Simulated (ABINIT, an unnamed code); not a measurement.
## K2LiGaF6 (Fm-3m): changed settings of a GW run in ABINIT

Aim: change inputs of a GW run on K2LiGaF6 (Fm-3m) and see what moves.

Method: PBEsol and many-body steps on it, plane waves, in ABINIT 10.8.3.

Report form: the programs' logs are mostly left out.

## Step 1: The starting structure

The structure is cubic, space group Fm-3m (No. 225). The conventional cell has a = 8.108 Å, b = 8.108 Å, c = 8.108 Å, α = 90.00°, β = 90.00°, γ = 90.00°. Nearest to K lie 12 F at 2.87 Å. Nearest to Li lie 6 F at 2.12 Å. Nearest to Ga lie 6 F at 1.93 Å. Nearest to F lie 1 Ga at 1.93 Å and 1 Li at 2.12 Å and 4 K at 2.87 Å. Farther neighbours and most contacts between anions are not listed.

Structure file:

```cif
data_structure
_symmetry_space_group_name_H-M 'Fm-3m'
_symmetry_Int_Tables_number 225
_cell_length_a 8.1084
_cell_length_b 8.1084
_cell_length_c 8.1084
_cell_angle_alpha 90.000
_cell_angle_beta 90.000
_cell_angle_gamma 90.000
_cell_volume 533.10
loop_
_atom_site_label
_atom_site_type_symbol
_atom_site_symmetry_multiplicity
_atom_site_Wyckoff_symbol
_atom_site_fract_x
_atom_site_fract_y
_atom_site_fract_z
_atom_site_occupancy
K1 K 8 c 0.25000 0.25000 0.75000 1
Li1 Li 4 b 0.50000 0.00000 0.00000 1
Ga1 Ga 4 a 0.00000 0.00000 0.00000 1
F1 F 24 e 0.23849 0.00000 0.00000 1
```

The cell and positions are those that the Materials Project relaxed with its own functionals (PBE, PBE+U or r2SCAN), kept fixed.

## Step 2: Screening, 2×2×2 mesh, 130 bands, screening to 114.3 eV

This step: ABINIT 10.8.3; RPA screening on PBEsol, plane waves, norm-conserving pseudopotentials.

The RPA dielectric matrix is built and inverted for each q.

The input, run.abi:

```
acell 3*1.0 Angstrom
rprim 
  -0.000000000000 4.054210000000 4.054210000000
  4.054210000000 -0.000000000000 4.054210000000
  4.054210000000 4.054210000000 -0.000000000000
ntypat 4
znucl 19 3 31 9
natom 10
typat 1 1 2 3 4 4 4 4 4 4
xred 
  0.750000000000 0.750000000000 0.750000000000
  0.250000000000 0.250000000000 0.250000000000
  0.500000000000 0.500000000000 0.500000000000
  0.000000000000 0.000000000000 0.000000000000
  0.761506000000 0.238494000000 0.238494000000
  0.238494000000 0.238494000000 0.761506000000
  0.238494000000 0.761506000000 0.761506000000
  0.238494000000 0.761506000000 0.238494000000
  0.761506000000 0.238494000000 0.761506000000
  0.761506000000 0.761506000000 0.238494000000
pp_dirpath "pseudos"
pseudos "K.upf, Li.upf, Ga.upf, F.upf"
ecut 45
ngkpt 2 2 2
nshiftk 1
shiftk 0 0 0
kptopt 1
chksymbreak 0
istwfk *1
occopt 1
irdwfk 1
optdriver 3
nband 130
ecuteps 4.2
inclvkb 2
awtr 1
symchi 1
indata_prefix "in"
outdata_prefix "out"
tmpdata_prefix "tmp"
```

On the command line:

```
OMP_NUM_THREADS=1 mpirun -n 4 abinit run.abi > log
```

Run time: 56 s. Hardware: 4 MPI ranks of Intel Xeon Platinum 8375C at 2.90GHz (Ice Lake), shared host; peak memory 2.3 GiB; 3.7 min of CPU time.

This step gave:

```
ε∞ with local fields, on this mesh, along the program's q direction : 2.087
the same without local fields                                       : 2.260
plasma frequency                                                    : 29.48 eV
plane waves in the screening matrix                                 : 339
```

Local fields lower ε∞ by 8 %. On a Γ-centred mesh this coarse the value itself is usually too large, while a short band sum pulls it down.

## Step 3: Base

The self-energy is evaluated for the states that the input lists, and the levels follow from it, in one-shot runs by the linearised quasiparticle equation.

This step: G0W0 on PBEsol, plane waves, norm-conserving pseudopotentials.

run.abi, as its differences from that of step 2:

```diff
@@ -31,8 +31,15 @@
 irdwfk 1
-optdriver 3
+optdriver 4
 nband 130
+gwcalctyp 0
+ecutsigx 45
+symsigma 1
+nkptgw 1
+kptgw 
+  0.0000000000 0.0000000000 0.0000000000
+bdgw 
+  40 46
 ecuteps 4.2
-inclvkb 2
-awtr 1
-symchi 1
+irdscr 1
+ppmodel 1
 indata_prefix "in"
```

Wall time 11 s (4 MPI ranks); peak memory 2.2 GiB.

This step gave:

| Item | Value |
| --- | --- |
| G0W0 gap on the points computed | 10.14 eV |
| starting gap on the mesh | 6.016 eV |
| k of the valence top | 0, 0, 0 |
| k of the conduction bottom | 0, 0, 0 |
| Z at the valence top | 0.816 |
| Z at the conduction bottom | 0.885 |
| least direct G0W0 gap on the computed points | 10.14 eV |

The gap on the mesh goes from 6.02 eV to 10.14 eV, a correction of +4.13 eV.

## Step 4: Broadening of the poles

run.abi, as its differences from that of step 3:

```diff
@@ -44,2 +44,3 @@
 ppmodel 1
+zcut 0.01 eV
 indata_prefix "in"
```

The job ended after 11 s (4 MPI ranks; peak memory 2.2 GiB; 44 s of CPU time).

This step gave:

```
G0W0 gap on the points computed              : 10.14 eV
starting gap on the mesh                     : 6.016 eV
k of the valence top                         : 0, 0, 0
k of the conduction bottom                   : 0, 0, 0
Z at the valence top                         : 0.816
Z at the conduction bottom                   : 0.885
least direct G0W0 gap on the computed points : 10.14 eV
```

Against G0W0 in ABINIT (2×2×2 mesh, 130 bands, screening to 114.3 eV, Godby-Needs plasmon pole), the gap moves by +0.001 eV.

## Step 5: The runs together

Times are wall times on 4 MPI ranks of Intel Xeon Platinum 8375C at 2.90GHz (Ice Lake), shared host, good to a factor of about two. A run's time includes the screening step that it read.

```
                    run   mesh  bands  screening cutoff (eV)  DFT gap (eV)  gap on the mesh (eV)  direct (eV)  ε∞ used  time
                   base  2×2×2    130                  114.3         6.016                10.144       10.144     2.09  67 s
broadening of the poles  2×2×2    130                  114.3         6.016                10.145       10.145     2.09  67 s
```

## Step 6: Results

```yaml
base: 10.144 eV
broadening_of_the_poles: 10.145 eV
known_limits: not at the basis limit; no spin-orbit coupling; coarse k mesh
```

Broadening of the poles: +0.001 eV against base (keys changed: zcut). Bands and cutoff are finite, so the gap is not at the basis limit. The miss can reach some tenths of an eV and take either sign; the mesh is an error of its own. In the G0W0 runs levels were corrected at 1 k point alone, so a gap called «on the mesh» is the least over those, and an edge elsewhere would be missed. The 2×2×2 mesh is coarse for this cell, which bears on the long-range parts of exchange and screening. The many-body steps are scalar-relativistic: spin-orbit coupling is not in them.

[Paths, hosts, dates, memory and timing lines, banners, echoed tables and standing remarks are left out of the program output.]

[Logs are printed without paths, hosts, clocks, repeated set-up lines and the standing remarks that a program may print on its own settings, such as how far it seeks lower states.]

[Runs of the session that timed out or met a known fault of the program may be left out.]

[Hosts, paths, dates, database ids (printed as entryN), source tags and the programs' standing remarks are cut or masked in the printed files.]

[G0W0 gaps are taken among the corrected bands and points alone; a level outside them can change the order at an edge.]

[Where the unnamed code stands beside ABINIT at settings called matched, ABINIT's density can come from a denser mesh and the files from another edition; pairs whose starting gaps differed by over 0.03 eV were left out, so agreement reads better than it is.]
